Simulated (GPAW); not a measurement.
# Monolayer T-PtS2: surface electronic structure, part 3 of 3

How far below the vacuum do the levels of monolayer T-PtS2 lie, and where along the normal do they sit? Spin–orbit coupling is left out of the bands unless a step names it.

GPAW 26.7.0; DFT, PBEsol, PAW datasets of GPAW, plane waves, scalar-relativistic.

So far, gap on the k-mesh (eV): step 2 (relaxing the atoms) 2.03; step 3 (bands by layer) 1.75.

**4. Other settings: kpts = [16, 16, 1]**

This step: DFT, PBEsol, PAW datasets of GPAW, plane waves, scalar-relativistic; changed: kpts = [16, 16, 1] (GPAW 26.7.0).

Some settings are changed to see whether the read-outs move.

File run.py:

```python
import json
import numpy as np
from ase import Atoms
from ase.parallel import paropen
from gpaw import GPAW, PW, FermiDirac, Mixer, MixerDif, setup_paths

setup_paths.insert(0, '.')
atoms = Atoms(['S', 'Pt', 'S'],
              cell=[[3.5432, 0.0, 0.0], [-1.7716, 3.068501, 0.0], [0.0, 0.0, 17.287615]],
              scaled_positions=[[0.333332, 0.666664, 0.570183], [-0.0, -0.0, 0.5], [0.666668, 0.333336, 0.429817]],
              pbc=(True, True, True))
params = dict(mode=PW(420),
              xc='PBEsol',
              kpts={'size': (16, 16, 1), 'gamma': True},
              occupations=FermiDirac(0.02),
              nbands=-8,
              maxiter=200,
              txt='gs.txt',
              mixer=Mixer(0.05, 8, 80))
atoms.calc = calc = GPAW(**params)
atoms.get_potential_energy()
ef = calc.get_fermi_level()
nk, ns = len(calc.get_ibz_k_points()), calc.get_number_of_spins()
out = dict(free=atoms.get_potential_energy(force_consistent=True), ef=ef, nel=calc.get_number_of_electrons(), cell=atoms.cell[:], frac=atoms.get_scaled_positions(wrap=False),
           eig=[[calc.get_eigenvalues(k, s) for k in range(nk)] for s in range(ns)], forces=atoms.get_forces(apply_constraint=False))
out['v'] = calc.get_electrostatic_potential().mean(axis=(0, 1))
dos = calc.dos(shift_fermi_level=False)
e = ef + np.arange(-30, 12, 0.05)
out['e'], out['dos'] = e - ef, dos.raw_dos(e, width=0.12)
with paropen('out.json', 'w') as f:
    json.dump(out, f, default=lambda a: a.tolist())
```

Started as:

```
gpaw-setup -f PBEsol S > setup.log
gpaw-setup -f PBEsol Pt > setup.log
OMP_NUM_THREADS=1 mpirun -n 4 gpaw python run.py > run.log
```

Output:

```text
__  _  _
 | _ |_)|_||  |
 |__||  | ||/\| - 26.7.0

units:  Angstrom and eV
cores:  4
OpenMP: True

Versions:

Paths:

Git-hashes:

OMP_NUM_THREADS: 1

Environment variables:
  GPAW_CPUPY:          False
  GPAW_DEBUG:          False
  GPAW_MPI_BACKEND:    cgpaw
  GPAW_MPI_OPTIONS:    None
  GPAW_NO_C_EXTENSION: False
  GPAW_NO_GPU_MPI:     False
  GPAW_TRACE:          False
  GPAW_USE_GPUS:       False

Input parameters:
  mode=PW(ecut=420.0),
  kpts=MonkhorstPack(size=(16, 16, 1), gamma=True),
  maxiter=200,
  mixer=Pulay(name='pulay', nmaxold=8, beta=0.05, weight=80, sigma=0.015, g_ss=None),
  nbands=-8,
  occupations=Occupations(name='fermi-dirac', width=0.02, fixmagmom=False),
  xc=XC(name='PBEsol')

Diagonalizing LCAO Hamiltonian
Converting LCAO to pw mode

         S

       Pt
            S

Atoms  # Å, Bohr magnetons
|   | symbol |        x |        y |        z |    initial magnetic moments |
|---|--------|----------|----------|----------|-----------------------------|
| 0 |      S | 0.000000 | 2.045659 | 9.857104 | ( 0.0000,  0.0000,  0.0000) |
| 1 |     Pt | 0.000000 | 0.000000 | 8.643807 | ( 0.0000,  0.0000,  0.0000) |
| 2 |      S | 1.771600 | 1.022842 | 7.430511 | ( 0.0000,  0.0000,  0.0000) |

Unit cell  # Å
| periodic |         x |        y |         z |   lengths |     angles |
|----------|-----------|----------|-----------|-----------|------------|
|      yes |  3.543200 | 0.000000 |  0.000000 |  3.543200 |  90.000000 |
|      yes | -1.771600 | 3.068501 |  0.000000 |  3.543200 |  90.000000 |
|      yes |  0.000000 | 0.000000 | 17.287615 | 17.287615 | 120.000002 |

Number of symmetries: 4
Symmetry operations  # r_c * U_cc + t_c -> r_c
|   | kind |            matrix            |
|---|------|------------------------------|
| 0 |  E   |  1, 0, 0,  0, 1, 0,  0, 0, 1 |
| 1 |  C2  |  1, 0, 0, -1,-1, 0,  0, 0,-1 |
| 2 |  σ   | -1, 0, 0,  1, 1, 0,  0, 0, 1 |
| 3 |  i   | -1, 0, 0,  0,-1, 0,  0, 0,-1 |

BZ-sampling:
  Number of BZ points: 256
  Number of IBZ points: 73

  Monkhorst-Pack size: [16, 16, 1]
  Monkhorst-Pack shift: [0.03125, 0.03125, 0.0]

K-points  # in reciprocal-cell coordinates
|     |                                coordinates |     weight |
|-----|--------------------------------------------|------------|
|   0 | (  0.00000000,   0.00000000,   0.00000000) | 0.00390625 |
|   1 | (  0.00000000,   0.06250000,   0.00000000) | 0.00781250 |
|   2 | (  0.00000000,   0.12500000,   0.00000000) | 0.00781250 |
|   3 | (  0.00000000,   0.18750000,   0.00000000) | 0.00781250 |
|   4 | (  0.00000000,   0.25000000,   0.00000000) | 0.00781250 |
|   5 | (  0.00000000,   0.31250000,   0.00000000) | 0.00781250 |
|   6 | (  0.00000000,   0.37500000,   0.00000000) | 0.00781250 |
|   7 | (  0.00000000,   0.43750000,   0.00000000) | 0.00781250 |
|   8 | (  0.00000000,   0.50000000,   0.00000000) | 0.00390625 |
|   9 | (  0.06250000,   0.00000000,   0.00000000) | 0.01562500 |
| ... |                                            |            |
|  72 | (  0.50000000,   0.50000000,   0.00000000) | 0.00781250 |

Plane wave coefficients: 3710
Cutoff: 420.0 eV

Spin-components: 1 (collinear spins)
Bands:           22
Projectors:      16
Spin-degeneracy: 2
Datatype:        complex128

  Storage: CPU
  Wave functions: 93_507_744 bytes (23_376_936 per core)
  Projectors: 97_758_096 bytes (24_439_524 per core)

Parallelization:
  kpt:    4
  domain: 1
  band:   1

Density:
  Valence electrons: 28.0
  Components: 1
  Grid points: [18 18 84]
  Charge: 0.0  # |e|

Potential:
  Grid points: [18 18 84]

species:
  S:
    name:    Sulfur
    Z:       16.0
    valence: 6
    core:    10
    charge:  0.0  # [|e|]
    compensation charges:
      type: gauss
      rc: 0.24  # [Å]
      lmax: 2
    cutoffs:
      filter: 1.77  # [Å]
      core: 1.66  # [Å]
    projectors
    | kind |    occ | energy [eV] | rcut [Å] |
    |------|--------|-------------|----------|
    |   3s |  2.000 |     -17.192 |    0.974 |
    |   3p |  4.000 |      -6.978 |    0.979 |
    |    s |        |      10.020 |    0.974 |
    |    p |        |      20.234 |    0.979 |
    |    d |        |       0.000 |    0.900 |

    Using partial waves for S as LCAO basis

  Pt:
    name:    Platinum
    Z:       78.0
    valence: 16
    core:    62
    charge:  0.0  # [|e|]
    compensation charges:
      type: gauss
      rc: 0.41  # [Å]
      lmax: 2
    cutoffs:
      filter: 2.26  # [Å]
      core: 2.26  # [Å]
    projectors
    | kind |    occ | energy [eV] | rcut [Å] |
    |------|--------|-------------|----------|
    |   6s |  1.000 |      -5.666 |    1.307 |
    |   5p |  6.000 |     -56.073 |    1.371 |
    |   6p |  0.000 |      -0.783 |    1.371 |
    |   5d |  9.000 |      -6.179 |    1.307 |
    |    s |        |      21.545 |    1.307 |
    |    d |        |      21.032 |    1.307 |

    Using partial waves for Pt as LCAO basis

Reference energy: -521915.989661  # eV

eigensolver:
  PPCG
  Converge bands: occupied
  niter=2

density mixing:
  Pulay-Mixer
  Linear mixing parameters: 0.05
  Old densities: 8
  Fourier metric: weight=80, sigma=0.015

occupation numbers:
  Fermi-Dirac:
    width: 0.0200  # eV

poisson solver:
  ecut: 3360.0  # eV

xc functional:
  name: PBEsol with 2 nearest neighbor stencil

Initialization done in: 1.521 s

convergence criteria:
- Maximum [total energy] change in last 3 cyles: 0.0005 eV / valence electron
- Maximum integral of absolute [dens]ity change: 0.0001 electrons / valence electron
- Maximum integral of absolute [eigenst]ate change: 4e-08 eV^2 / valence electron
maximum number of iterations: 200

SCF iterations
|iter     |     time |      energy | eigst |  dens |
|---------|----------|-------------|-------|-------|
|iter:   1|       0s |  -18.657549 | +0.32 |       |
|iter:   2|       1s |  -18.142299 | -1.23 | -1.06 |
|iter:   3|       2s |  -17.267544 | -0.97 | -1.13 |
|iter:   4|       3s |  -17.220633 | -2.34 | -1.46 |
|iter:   5|       3s |  -17.159073 | -2.52 | -1.52 |
|iter:   6|       4s |  -17.159347 | -2.48 | -1.97 |
|iter:   7|       5s |  -17.145300 | -2.92 | -2.05 |
|iter:   8|       6s |  -17.145411 | -4.25 | -2.87 |
|iter:   9|       7s |  -17.145461c| -4.53 | -3.01 |
|iter:  10|       8s |  -17.145470c| -5.31 | -3.55 |
|iter:  11|       9s |  -17.145496c| -5.25 | -3.60 |
|iter:  12|      10s |  -17.145497c| -6.05 | -4.04c|
|iter:  13|      11s |  -17.145496c| -6.74 | -4.36c|
|iter:  14|      12s |  -17.145498c| -6.28 | -4.34c|
|iter:  15|      13s |  -17.145498c| -7.11 | -5.24c|
|iter:  16|      14s |  -17.145498c| -7.51c| -5.32c|

Converged in 16 steps
SCF loop duration: 14.757 s (0.922 s/step)
Energy contributions relative to reference atoms: (reference = -521915.989661)

Energy contributions:
  Kinetic:          -1.514178
  Coulomb:          -1.565227
  Zero:             -0.430800
  External:          0.000000
  Xc:              -13.635294
  Entropy:          -0.000000
  Spinorbit:         0.000000
  ----------------------------
  Free energy:     -17.145498
  Extrapolated:    -17.145498

dipole moment: (-6.148455, -10.649435, 0.000006)  # |e|*Ang

Fermi level: -1.668
Eigenvalues  # (at kpt = [0.000, 0.000, 0.000])
| band index |      eig [eV] | occ [0-2] |
|------------|---------------|-----------|
|          0 |       -55.560 |     2.000 |
|        ... |               |           |
|          6 |        -8.369 |     2.000 |
|          7 |        -7.946 |     2.000 |
|          8 |        -5.625 |     2.000 |
|          9 |        -5.624 |     2.000 |
|         10 |        -3.394 |     2.000 |
|         11 |        -3.314 |     2.000 |
|         12 |        -2.888 |     2.000 |
|         13 |        -2.888 |     2.000 |
|         14 |         0.679 |     0.000 |
|         15 |         0.679 |     0.000 |
|         16 |         2.883 |     0.000 |
|         17 |         3.105 |     0.000 |
|         18 |         3.705 |     0.000 |
|         19 |         3.973 |     0.000 |
|         20 |         5.266 |     0.000 |
|         21 |         5.764 |     0.000 |

Gap: 1.769 eV
Transition (v -> c):
  (s=0, k=30, n=13, [0.19, 0.19, 0.00]) -> (s=0, k=36, n=14, [0.25, 0.00, 0.00])
Direct/indirect transitions are different
Direct gap: 1.910 eV
Transition at: (s=0, k=36, n=13, [0.25, 0.00, 0.00])

Forces  # eV/Ang
|       x |        y |        z |
|---------|----------|----------|
| 0.00000 | -0.00002 |  0.00767 |  # S    0
| 0.00000 |  0.00000 |  0.00000 |  # Pt   1
| 0.00000 |  0.00002 | -0.00767 |  # S    2

Force computation time: 0.058  # s
```

Elapsed: 18 s, on 4 MPI ranks of AMD EPYC 9R45, shared host; 70 s of CPU time.

This step gave:

| Item | Value |
| --- | --- |
| Fermi energy | -1.668 eV |
| gap on the k-mesh | 1.769 eV |
| ionisation potential, upper face | 6.368 eV |
| ionisation potential, lower face | 6.368 eV |

The DOS has structure finer than the step of the table below, so its rows give means over 0.5 eV, whole bins alone (the curve runs from -15.4 to 7.4 eV). Peaks (eV: height): -12.10: 6.81, -5.60: 4.55, -5.30: 6.3, -3.70: 4.88, -2.20: 7.13, -0.20: 4.81, 2.70: 4.12.

DOS against E, zero at the valence-band maximum; means over each step:

E (eV), DOS (states/eV/cell) and a bar:
```
    -15.0       0.00 
    -14.5       0.02 
    -14.0       0.50 ###
    -13.5       0.68 #####
    -13.0       0.90 ######
    -12.5       1.95 #############
    -12.0       3.85 ##########################
    -11.5       0.10 #
    -11.0       0.00 
    -10.5       0.00 
    -10.0       0.00 
     -9.5       0.00 
     -9.0       0.00 
     -8.5       0.00 
     -8.0       0.00 
     -7.5       0.00 
     -7.0       0.00 
     -6.5       0.56 ####
     -6.0       1.68 ###########
     -5.5       4.45 ##############################
     -5.0       2.92 ####################
     -4.5       2.19 ###############
     -4.0       3.11 #####################
     -3.5       3.54 ########################
     -3.0       1.28 #########
     -2.5       1.82 ############
     -2.0       3.74 #########################
     -1.5       2.08 ##############
     -1.0       2.71 ##################
     -0.5       3.37 #######################
      0.0       2.54 #################
      0.5       0.00 
      1.0       0.00 
      1.5       0.12 #
      2.0       2.54 #################
      2.5       3.28 ######################
      3.0       2.00 ##############
      3.5       0.07 
      4.0       0.00 
      4.5       0.00 
      5.0       0.00 
      5.5       0.71 #####
      6.0       1.57 ###########
      6.5       2.22 ###############
      7.0       2.95 ####################
```

Side by side:

| quantity | this run | base run | difference |
| --- | --- | --- | --- |
| ionisation potential, upper face (eV) | 6.3676 | 6.3504 | 0.0172 |
| gap on the k-mesh (eV) | 1.7694 | 1.7522 | 0.0172 |

The ionisation potential, upper vacuum level less the lowest empty level (Kohn–Sham affinity) and gap on the k-mesh move by 0.02 eV at most against the base run, so this change doesn't matter for them.

**5. Summary of results**

* ionisation potential: 6.35 eV
* electron affinity (Kohn–Sham): 4.60 eV

What this shows: The valence top of monolayer T-PtS2 lies 6.35 eV below the vacuum and the lowest empty level 4.60 eV. The gap on the path is indirect, from a point between K and Γ to a point between Γ and M. The in-plane lattice is the parent's, not this functional's own, and band edges are sensitive to such strain. Spin–orbit coupling is left out, which matters for the heavy atoms here. The affinity uses the Kohn–Sham gap, which is too small, so the true affinity is lower and the true ionisation potential usually higher.

[Logs are printed without paths, hosts, clocks, repeated set-up lines and the standing remarks that a program may print on its own settings, such as how far it seeks lower states.]

[Hosts, paths, dates, database ids (printed as entryN), source tags and the programs' standing remarks are cut or masked in the printed files.]

[Maps of the electrostatic potential energy from the unnamed code leave out the sawtooth potential of an applied field or a dipole correction, so their vacuum need not be flat; work functions include it.]
